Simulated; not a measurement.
# Charge state +1 of Ru_Al in Al2O3 (R-3c)

Aim: the structure, spin and electronic states of Ru_Al in Al2O3 (R-3c) with charge +1. The model is a cell of 80 host atoms with 1 Al taken out and 1 Ru put in.

Program: an electronic-structure code. Level of theory: plane-wave PAW DFT, PBEsol; relaxation and single points of a defect supercell at fixed charge in a uniform background. Results are calculated unless marked as measured.

## Step 1: The starting structure

The cell holds 80 atoms: 31 Al, 1 Ru and 48 O. Its edges and angles: a = 10.278 Å, b = 10.278 Å, c = 10.278 Å, α = 55.3°, β = 55.3°, γ = 55.3°. It derives from Al2O3 (space group R-3c). Nearest the centre at fractional (0.426, 0.426, 0.426): Ru2 at 0.00 Å, O49 at 1.86 Å, O20 at 1.86 Å, O26 at 1.86 Å, O47 at 1.97 Å, O25 at 1.97 Å, O18 at 1.97 Å, Al1 at 2.66 Å. The cell carries charge +1.

Screening for the image-charge correction: ε∞ = (3.29, 3.29, 3.26), ε0 = (9.66, 9.66, 11.75), from a response run on this crystal (DFPT, PBEsol) at that run's own cell.

The cell's shortest repeat is 9.5 Å.

Spin is on, and the cell's moment is fixed at 2 μB.

## Step 2: Geometry, PBEsol

Each atom starts 0.05 Å or so off its site in a random direction: a symmetric start keeps its symmetry, and would miss off-centre moves and Jahn–Teller distortions. Forces are taken at one point at (¼, ¼, ¼). The cell holds 1 electron fewer than the neutral one, with a uniform background that keeps it neutral on the whole. The moment is locked at 2 μB to get this spin state; other moments, where tried, are runs of their own.

The input, qp1_M2.relax/input.yaml:

```yaml
crystal:
  lattice:
    - [4.77330533, 2.75586912, 8.67524507]
    - [-4.77330533, 2.75586912, 8.67524507]
    - [0.0, -5.51173823, 8.67524507]
  atoms:
    - { symbol: Al, position: [0.3239766, 0.3239766, 0.3239766] }
    - { symbol: Ru, position: [0.4260234, 0.4260234, 0.4260234], spin: 2.0 }
    - { symbol: Al, position: [0.0739766, 0.0739766, 0.0739766] }
    - { symbol: Al, position: [0.1760234, 0.1760234, 0.1760234] }
    - { symbol: O, position: [0.22208415, 0.02791585, 0.375] }
    - { symbol: O, position: [0.47208415, 0.125, 0.27791585] }
    - { symbol: O, position: [0.02791585, 0.375, 0.22208415] }
    - { symbol: O, position: [0.375, 0.22208415, 0.02791585] }
    - { symbol: O, position: [0.125, 0.27791585, 0.47208415] }
    - { symbol: O, position: [0.27791585, 0.47208415, 0.125] }
    - { symbol: Al, position: [0.3239766, 0.3239766, 0.8239766] }
    - { symbol: Al, position: [0.4260234, 0.4260234, 0.9260234] }
    - { symbol: Al, position: [0.0739766, 0.0739766, 0.5739766] }
    - { symbol: Al, position: [0.1760234, 0.1760234, 0.6760234] }
    - { symbol: O, position: [0.22208415, 0.02791585, 0.875] }
    - { symbol: O, position: [0.47208415, 0.125, 0.77791585] }
    - { symbol: O, position: [0.02791585, 0.375, 0.72208415] }
    - { symbol: O, position: [0.375, 0.22208415, 0.52791585] }
    - { symbol: O, position: [0.125, 0.27791585, 0.97208415] }
    - { symbol: O, position: [0.27791585, 0.47208415, 0.625] }
    - { symbol: Al, position: [0.3239766, 0.8239766, 0.3239766] }
    - { symbol: Al, position: [0.4260234, 0.9260234, 0.4260234] }
    - { symbol: Al, position: [0.0739766, 0.5739766, 0.0739766] }
    - { symbol: Al, position: [0.1760234, 0.6760234, 0.1760234] }
    - { symbol: O, position: [0.22208415, 0.52791585, 0.375] }
    - { symbol: O, position: [0.47208415, 0.625, 0.27791585] }
    - { symbol: O, position: [0.02791585, 0.875, 0.22208415] }
    - { symbol: O, position: [0.375, 0.72208415, 0.02791585] }
    - { symbol: O, position: [0.125, 0.77791585, 0.47208415] }
    - { symbol: O, position: [0.27791585, 0.97208415, 0.125] }
    - { symbol: Al, position: [0.3239766, 0.8239766, 0.8239766] }
    - { symbol: Al, position: [0.4260234, 0.9260234, 0.9260234] }
    - { symbol: Al, position: [0.0739766, 0.5739766, 0.5739766] }
    - { symbol: Al, position: [0.1760234, 0.6760234, 0.6760234] }
    - { symbol: O, position: [0.22208415, 0.52791585, 0.875] }
    - { symbol: O, position: [0.47208415, 0.625, 0.77791585] }
    - { symbol: O, position: [0.02791585, 0.875, 0.72208415] }
    - { symbol: O, position: [0.375, 0.72208415, 0.52791585] }
    - { symbol: O, position: [0.125, 0.77791585, 0.97208415] }
    - { symbol: O, position: [0.27791585, 0.97208415, 0.625] }
    - { symbol: Al, position: [0.8239766, 0.3239766, 0.3239766] }
    - { symbol: Al, position: [0.9260234, 0.4260234, 0.4260234] }
    - { symbol: Al, position: [0.5739766, 0.0739766, 0.0739766] }
    - { symbol: Al, position: [0.6760234, 0.1760234, 0.1760234] }
    - { symbol: O, position: [0.72208415, 0.02791585, 0.375] }
    - { symbol: O, position: [0.97208415, 0.125, 0.27791585] }
    - { symbol: O, position: [0.52791585, 0.375, 0.22208415] }
    - { symbol: O, position: [0.875, 0.22208415, 0.02791585] }
    - { symbol: O, position: [0.625, 0.27791585, 0.47208415] }
    - { symbol: O, position: [0.77791585, 0.47208415, 0.125] }
    - { symbol: Al, position: [0.8239766, 0.3239766, 0.8239766] }
    - { symbol: Al, position: [0.9260234, 0.4260234, 0.9260234] }
    - { symbol: Al, position: [0.5739766, 0.0739766, 0.5739766] }
    - { symbol: Al, position: [0.6760234, 0.1760234, 0.6760234] }
    - { symbol: O, position: [0.72208415, 0.02791585, 0.875] }
    - { symbol: O, position: [0.97208415, 0.125, 0.77791585] }
    - { symbol: O, position: [0.52791585, 0.375, 0.72208415] }
    - { symbol: O, position: [0.875, 0.22208415, 0.52791585] }
    - { symbol: O, position: [0.625, 0.27791585, 0.97208415] }
    - { symbol: O, position: [0.77791585, 0.47208415, 0.625] }
    - { symbol: Al, position: [0.8239766, 0.8239766, 0.3239766] }
    - { symbol: Al, position: [0.9260234, 0.9260234, 0.4260234] }
    - { symbol: Al, position: [0.5739766, 0.5739766, 0.0739766] }
    - { symbol: Al, position: [0.6760234, 0.6760234, 0.1760234] }
    - { symbol: O, position: [0.72208415, 0.52791585, 0.375] }
    - { symbol: O, position: [0.97208415, 0.625, 0.27791585] }
    - { symbol: O, position: [0.52791585, 0.875, 0.22208415] }
    - { symbol: O, position: [0.875, 0.72208415, 0.02791585] }
    - { symbol: O, position: [0.625, 0.77791585, 0.47208415] }
    - { symbol: O, position: [0.77791585, 0.97208415, 0.125] }
    - { symbol: Al, position: [0.8239766, 0.8239766, 0.8239766] }
    - { symbol: Al, position: [0.9260234, 0.9260234, 0.9260234] }
    - { symbol: Al, position: [0.5739766, 0.5739766, 0.5739766] }
    - { symbol: Al, position: [0.6760234, 0.6760234, 0.6760234] }
    - { symbol: O, position: [0.72208415, 0.52791585, 0.875] }
    - { symbol: O, position: [0.97208415, 0.625, 0.77791585] }
    - { symbol: O, position: [0.52791585, 0.875, 0.72208415] }
    - { symbol: O, position: [0.875, 0.72208415, 0.52791585] }
    - { symbol: O, position: [0.625, 0.77791585, 0.97208415] }
    - { symbol: O, position: [0.77791585, 0.97208415, 0.625] }
  host:
    repeats: [2, 2, 2]
    atoms:
      - { symbol: Al, position: [0.6479532, 0.6479532, 0.6479532] }
      - { symbol: Al, position: [0.8520468, 0.8520468, 0.8520468] }
      # ... 8 more atoms of the perfect host
total_charge: 1
basis:
  ecutwfc: 420
  xc_grid: 2
hamiltonian:
  xc: pbesol
  pseudopotentials: { kind: paw, paw: { folder: soft_1 }, xc_functional: pbe }
kpoints:
  mp_grid: { grid: [1, 1, 1], shift: [0.25, 0.25, 0.25] }
magnetization:
  spin_polarized: true
  initial_magnetization: 2
  spin_locking: { lock_magnetization: hard }
scf:
  occupations: { method: fixed }
  max_iter: 60
output:
  forces: true
  charged_corrections:
    epsilon: [3.29, 3.29, 3.26]
    static_epsilon: [9.66, 9.66, 11.75]
    defect_position: [0.426023, 0.426023, 0.426023]
relax:
  f_tol: 0.02
  max_steps: 80
  random_displacement: { amplitude: 0.05, seed: 9182 }
checkpoint:
  write: "../qp1_M2.relax.run"
  compress: false
  write_wavefunctions: true
  write_every: 100000
```

Launch:

```sh
> dft run input.yaml --threads 4 --pin off --max-ram 15073MiB --backend cpu --events-out ev --progress --plain --runs-dir out
```

Numbers of over 12 decimals in the logs are rounded to 6 here.

What it wrote:

```text
[... repeated set-up lines and file paths are left out, and long positions are rounded to six places ...]
Engine: dft, aarch64-unknown-linux-gnu
Pseudopotentials: kind: paw
Pseudopotential: Al, paw, valence charge 3, recommended cutoff 420 eV (normal), soft_1/Al.paw
Pseudopotential: Ru, paw, valence charge 16, recommended cutoff 420 eV (normal), soft_1/Ru.paw
Pseudopotential: O, paw, valence charge 6, recommended cutoff 420 eV (normal), soft_1/O.paw
Functional definition: PBEsol
  exchange = pbesol_x
  correlation = pbesol_c
Crystal: 80 atoms, lattice volume = 684.717 Å³
Basis set: ecut = 420 eV, 13355 PW (Γ), exchange–correlation on 144×144×144 points (8 copies of the dense FFT grid, shifted against one another)
Bands: 279, of which v1, the nominal top of the filled ones, is band 198 counted from 1 (197 counted from 0)
Symmetry: 1 space group operations
k-points: 1
Non-local potential: Al, projectors of the file, l = 0: 2, l = 1: 2, l = 2: 1
Non-local potential: Ru, projectors of the file, l = 0: 3, l = 1: 2, l = 2: 2, l = 3: 1
Non-local potential: O, projectors of the file, l = 0: 2, l = 1: 2, l = 2: 1
PAW form: soft (Blöchl's): semilocal exchange-correlation on the pseudo side does not see the compensation charge
PAW frozen core: Al, regenerated for the run's functional, and the local potential with it (the file was generated under x = pbe(κ = 0.804, μ = 0.219515), c = pbe(β = 0.066725))
PAW frozen core: Ru, regenerated for the run's functional, and the local potential with it (the file was generated under x = pbe(κ = 0.804, μ = 0.219515), c = pbe(β = 0.066725))
PAW frozen core: O, regenerated for the run's functional, and the local potential with it (the file was generated under x = pbe(κ = 0.804, μ = 0.219515), c = pbe(β = 0.066725))
PAW one-centre angular grid: Al, 110 points (default); XC on 64 Gauss nodes
PAW one-centre angular grid: Ru, 590 points (default); XC on 64 Gauss nodes
PAW one-centre angular grid: O, 110 points (default); XC on 64 Gauss nodes
Initial density: superposition of atomic densities (chi_scale 0.1, normalization cell, long waves kept (reshape's long-wave potential 0.29 eV rms))
Starting moments: Σ|m| = 2 μB on 1 of 80 sites
Initial wavefunctions: pseudopotential atomic-orbital guess
Functional: x = pbesol(κ = 0.804, μ = 0.123457), c = pbesol(β = 0.046)
SCF iter   1: F=—  HF=-49149.601395 eV  |F-HF|=—  |Δ(HF+E_count)|=         —  Δρ=6.15e-2 (↑6.15e-2 ↓6.14e-2)  dr2=9.42e1  dr2_m=5.76e-1  M=2.000 μB ∫|m|=2.069 μB  β_m=0.30  ethr=3.10e-3  ⟨swp⟩=5.0  Hψ=1684  notcnv=0  defer=155
preconditioner: auto → Resta (q_TF=auto, 2.490 Å⁻¹)  ε∞=3.4  [insulator: Δε(μ)=0.068 eV  Ē_g=18.007 eV  n_scr=174 (ndim 8)  ℏωp=28.0 eV  f_vac=0.000  ε∞_Penn≈3.4]
spin=Collinear: Resta preconditioning applied to the charge; magnetization (m = ρ↑ − ρ↓) channel mixes plain (no charge-response kernel on spin).
SCF iter   2: F=—  HF=-49129.386544 eV  |F-HF|=—  |Δ(HF+E_count)|=    2.02e1  Δρ=3.07e-2 (↑3.03e-2 ↓3.07e-2)  dr2=2.37e1  dr2_m=3.15e-1  M=2.000 μB ∫|m|=2.063 μB  β_m=0.43  ethr=3.10e-3  ⟨swp⟩=2.0  Hψ=936  notcnv=0  defer=158
SCF iter   3: F=—  HF=-49123.116560 eV  |F-HF|=—  |Δ(HF+E_count)|=    6.27e0  Δρ=1.30e-2 (↑1.30e-2 ↓1.28e-2)  dr2=2.19e0  dr2_m=5.63e-2  M=2.000 μB ∫|m|=2.063 μB  β_m=0.65  ethr=3.10e-3  ⟨swp⟩=2.0  Hψ=797  notcnv=0  defer=158
SCF iter   4: F=—  HF=-49122.872687 eV  |F-HF|=—  |Δ(HF+E_count)|=   2.44e-1  Δρ=7.29e-3 (↑3.94e-3 ↓7.29e-3)  dr2=8.81e-1  dr2_m=3.75e-2  M=2.000 μB ∫|m|=2.061 μB  β_m=0.54  ethr=5.53e-4  ⟨swp⟩=2.5  Hψ=974  notcnv=0  defer=158
SCF iter   5: F=—  HF=-49122.737461 eV  |F-HF|=—  |Δ(HF+E_count)|=   1.35e-1  Δρ=1.12e-3 (↑7.96e-4 ↓1.12e-3)  dr2=1.37e-2  dr2_m=8.65e-4  M=2.000 μB ∫|m|=2.066 μB  β_m=0.56  ethr=2.23e-4  ⟨swp⟩=3.0  Hψ=808  notcnv=0  defer=158
SCF iter   6: F=—  HF=-49122.741655 eV  |F-HF|=—  |Δ(HF+E_count)|=   4.19e-3  Δρ=1.14e-3 (↑4.04e-4 ↓1.14e-3)  dr2=5.51e-3  dr2_m=1.82e-3  M=2.000 μB ∫|m|=2.065 μB  β_m=0.58  ethr=3.47e-6  ⟨swp⟩=2.0  Hψ=965  notcnv=0  defer=158
SCF iter   7: F=—  HF=-49122.743609 eV  |F-HF|=—  |Δ(HF+E_count)|=   1.95e-3  Δρ=3.25e-4 (↑2.07e-4 ↓3.25e-4)  dr2=8.37e-4  dr2_m=1.39e-4  M=2.000 μB ∫|m|=2.065 μB  β_m=0.70  ethr=1.39e-6  ⟨swp⟩=2.0  Hψ=804  notcnv=0  defer=158
SCF iter   8: F=—  HF=-49122.744129 eV  |F-HF|=—  |Δ(HF+E_count)|=   5.19e-4  Δρ=3.43e-4 (↑5.33e-5 ↓3.43e-4)  dr2=3.91e-4  dr2_m=1.87e-4  M=2.000 μB ∫|m|=2.065 μB  β_m=0.74  ethr=2.11e-7  ⟨swp⟩=2.0  Hψ=805  notcnv=0  defer=158
SCF iter   9: F=—  HF=-49122.744145 eV  |F-HF|=—  |Δ(HF+E_count)|=   1.61e-5  Δρ=2.03e-4 (↑3.97e-5 ↓2.03e-4)  dr2=1.52e-4  dr2_m=6.47e-5  M=2.000 μB ∫|m|=2.065 μB  β_m=0.84  ethr=9.88e-8  ⟨swp⟩=2.0  Hψ=800  notcnv=0  defer=158
SCF iter  10: F=—  HF=-49122.744141 eV  |F-HF|=—  |Δ(HF+E_count)|=   4.04e-6  Δρ=7.51e-5 (↑1.70e-5 ↓7.51e-5)  dr2=2.21e-5  dr2_m=8.55e-6  M=2.000 μB ∫|m|=2.065 μB  β_m=0.83  ethr=3.85e-8  ⟨swp⟩=2.0  Hψ=801  notcnv=0  defer=158
SCF iter  11: F=—  HF=-49122.744139 eV  |F-HF|=—  |Δ(HF+E_count)|=   1.48e-6  Δρ=3.01e-5 (↑6.85e-6 ↓3.01e-5)  dr2=3.06e-6  dr2_m=1.42e-6  M=2.000 μB ∫|m|=2.065 μB  β_m=0.84  ethr=2.53e-9  ⟨swp⟩=3.5  Hψ=1361  notcnv=0
[...]
relax step   3: F+E_penalty+E_count = -49125.67675056 eV  Δ(F+E_penalty+E_count) = -7.855e-1 eV  max|allowed force component| = 3.772e-1 eV/Å  Δτ_max = 0.0899 Å  (8 SCF iters, dr2 threshold 1.00e-4 eV, accepted)
relax step   4: F+E_penalty+E_count = -49125.58874183 eV  Δ(F+E_penalty+E_count) = +8.801e-2 eV  max|allowed force component| = 8.270e-1 eV/Å  Δτ_max = 0.1053 Å  (12 SCF iters, dr2 threshold 1.03e-5 eV, rejected (line search))
relax step   5: F+E_penalty+E_count = -49125.70883160 eV  Δ(F+E_penalty+E_count) = -3.208e-2 eV  max|allowed force component| = 8.718e-2 eV/Å  Δτ_max = 0.0325 Å  (14 SCF iters, accepted)
relax step   6: F+E_penalty+E_count = -49125.70951414 eV  Δ(F+E_penalty+E_count) = -6.825e-4 eV  max|allowed force component| = 1.763e-1 eV/Å  Δτ_max = 0.0161 Å  (11 SCF iters, dr2 threshold 4.75e-7 eV, accepted)
relax step   7: F+E_penalty+E_count = -49125.71193462 eV  Δ(F+E_penalty+E_count) = -2.420e-3 eV  max|allowed force component| = 5.388e-2 eV/Å  Δτ_max = 0.0062 Å  (8 SCF iters, dr2 threshold 1.94e-6 eV, accepted)
relax step   8: F+E_penalty+E_count = -49125.71272123 eV  Δ(F+E_penalty+E_count) = -7.866e-4 eV  max|allowed force component| = 2.224e-2 eV/Å  Δτ_max = 0.0045 Å  (11 SCF iters, accepted)
[...]
relax step   9: F+E_penalty+E_count = -49125.71297173 eV  Δ(F+E_penalty+E_count) = -2.505e-4 eV  max|allowed force component| = 1.209e-2 eV/Å  Δτ_max = 0.0051 Å  (10 SCF iters, accepted)
NSCF: frozen V_eff on 1 k-points
the band table was solved once a step of the walk had ended and its energy, with any forces and stress, was formed, with the checks that follow a solve (2877 applications of the Hamiltonian). They found nothing against the state; [...]
SCF converged after 10 iterations
Stability checked in part: among states of this total moment the steps that led to this state did not find it unstable. No probe was made; neither looks for a lower state of another moment (fixed_total_moment; see scf.lower_state_search)
Magnetization: 2.0000 μB (199.0000 up, 197.0000 down)
Absolute magnetization: 2.0952 μB (∫|ρ↑−ρ↓|, with the PAW one-centre terms)
Spin contamination: 0.0044 ħ² per cell (⟨S²⟩ above its minimum at these occupations)
Per-site moments (μB) at R_I (Å): [(0.000596727, 0.752383), (1.044200, 0.791074), (9.371608475975626e-5, 0.767040), [... 77 left out ...]
Free energy (F): -49125.712972 eV
Harris-Foulkes:  -49125.712972 eV  (|F-HF|=5.31e-10)
Internal energy: -49125.712972 eV  (E = F + TS)
E sigma→0 (E₀):  -49125.712972 eV
Fermi energy:    9.534563 (↑ 9.029708, ↓ 9.534563) eV
--- Per-component energies (eV) ---
  E_band       = 245.606106
  E_kinetic    = 9511.048283
  E_local      = -18337.107112  (includes V_loc(G=0)·N_el)
  E_nonlocal   = 3230.752378
  E_hartree    = 6965.130043
  E_xc         = -4799.205367
  E_vxc        = -5583.255801  (∫ρ·V_xc dr)
  E_paw        = -25160.263744  (= ΣΔE_a)
  E_vpaw       = -2506.130501  (= ΣTr[D̂ρ^β])
  E_aug_tail   = 0.038824  (compensation charges beyond the density's cutoff)
  E_ewald      = -20538.646704
  E_core_change = 2.540427  (= ΣΔE_core)
  E_smearing   = -0.000000  (= −TS)
  E_closure    = -0.000000  (closes the sum)
  E_deformation_potential = 18.804681  (in the stress; not in F)
  Σ components = -49125.712972   (vs F -49125.712972, Δ=0.00e0)
--- Forces (eV/Å), atoms counted from 1 ---
  atom   1  Al    -0.00132074     0.00433694    -0.00557076
  atom   2  Ru     0.00517432    -0.00264653     0.00978653
  [... 15 atoms left out ...]
  atom  18  O      0.00222690    -0.00341349     0.00116940
  [... 1 atom left out ...]
  atom  20  O     -0.00544709    -0.00161594     0.00242450
  [... 4 atoms left out ...]
  atom  25  O      0.00072244     0.00041744    -0.00379207
  atom  26  O      0.00151710     0.00453569    -0.00305507
  [... 20 atoms left out ...]
  atom  47  O      0.00242180     0.00337081    -0.00091126
  [... 1 atom left out ...]
  atom  49  O     -0.00666009     0.00245275    -0.01208976
  [... 3 atoms left out ...]
  atom  53  Al    -0.00015071     0.00315178    -0.00270063
  [... 9 atoms left out ...]
  atom  63  Al    -0.00057477    -0.01074457     0.00099673
  [... 17 atoms left out ...]
  max |Σ_I F_I| component: 6.99e-6 eV/Å
--- Charged-cell corrections in eV (Makov–Payne, q = +1.000 e, ε = [9.660, 9.660, 11.750]) ---
  F (periodic)     = -49125.712972  (uncorrected; the corrections below are reported, never added to it)
  E_corr1          = +0.228800  (monopole, q²α_M/2ε̄L, of the cell on which ε is isotropic)
  F Makov-Payne    = -49125.484172  (F + E_corr1; no measured alignment; for a localised charge, not one spread in a band: unchecked)
  no potential alignment in this run, which stands beside a crystal: run the host's input off dft write-host-input, and read the two finished runs by dft place-levels (neither reads a slab, a wire or a sheet, whose cell leaves a vacuum)
--- Band table (eV) ---
  k-point 0 ↑: bands = ["-64.7742", "-35.4303", "-34.6546", "-34.4605", [... 271 left out ...] "20.7782", "20.8104", "20.9419", "20.9615"]
  k-point 0 ↓: bands = ["-63.6822", "-33.9494", "-33.6426", "-33.5547", [... 271 left out ...] "20.7929", "20.8268", "20.9570", "20.9742"]
--- Relaxed structure (9 steps of the walk, 8 accepted, 0 SCFs on fresh bases) ---
  F+E_penalty+E_count = -49125.71297173 eV   max|allowed force component| = 1.209e-2 eV/Å
  atoms:
    - { symbol: Al, position: [0.321257, 0.321294, 0.318400] }
    - { symbol: Ru, position: [0.422772, 0.425851, 0.423001] }
    [... 15 atoms left out ...]
    - { symbol: O, position: [0.377191, 0.216872, 0.528090] }
    [... 1 atom left out ...]
    - { symbol: O, position: [0.270961, 0.471375, 0.634646] }
    [... 4 atoms left out ...]
    - { symbol: O, position: [0.212800, 0.529954, 0.377546] }
    - { symbol: O, position: [0.471100, 0.630618, 0.276311] }
    [... 20 atoms left out ...]
    - { symbol: O, position: [0.530030, 0.375918, 0.212864] }
    [... 1 atom left out ...]
    - { symbol: O, position: [0.634268, 0.272337, 0.472628] }
    [... 3 atoms left out ...]
    - { symbol: Al, position: [0.578974, 0.067609, 0.577538] }
    [... 9 atoms left out ...]
    - { symbol: Al, position: [0.578173, 0.576965, 0.065959] }
    [... 17 atoms left out ...]
```

The job ended after 2.9 min (4 threads of Arm Neoverse V2, shared host; peak memory 2.4 GiB; 11 min of CPU time).

The steps of the relaxation:

```csv
step,energy less that of the first step (eV),largest force component (eV/Å)
1,0.0000,2.6912
2,-2.1471,1.4047
3,-2.9326,0.3772
4,-2.8446,0.8270
5,-2.9647,0.0872
6,-2.9654,0.1763
7,-2.9678,0.0539
8,-2.9686,0.0222
9,-2.9688,0.0121
```

Relaxation step 4 was tried and not accepted.

The atoms that moved most (Å, from the sites as typed, ahead of the random displacement, the mean shift of all atoms taken out):

```csv
atom,dx,dy,dz,length
Al1,0.000,0.015,-0.098,0.099
O20,-0.029,-0.076,0.014,0.082
O47,0.006,0.058,-0.057,0.081
O49,0.071,0.006,0.034,0.079
O25,-0.054,-0.035,-0.044,0.078
Al63,0.006,0.063,-0.010,0.064
Al53,0.055,-0.025,0.016,0.062
Al33,-0.050,-0.036,0.009,0.062
```

The largest force component ends at 0.0121 eV/Å, within the tolerance of 0.02 eV/Å. The energy fell by 2.97 eV, counted from the randomly displaced start.

Neighbours of Ru2 at the end:

```csv
atom,distance (Å)
O26,1.918
O20,1.963
O49,1.980
O18,1.982
O25,1.993
O47,2.013
Al1,2.695
Al33,2.839
Al63,2.847
Al53,2.861
```

[end of part 1 of 2]

[Logs are printed without paths, hosts, clocks, repeated set-up lines and the standing remarks that a program may print on its own settings, such as how far it seeks lower states.]

[Hosts, paths, dates, database ids (printed as entryN), source tags and the programs' standing remarks are cut or masked in the printed files.]

[A defect's name tells the site on which it was built; relaxed atoms can leave that site.]

[For some hosts the program warned that the k-mesh of the response run may be too coarse for force constants and the static dielectric constant; such warnings are not shown here.]
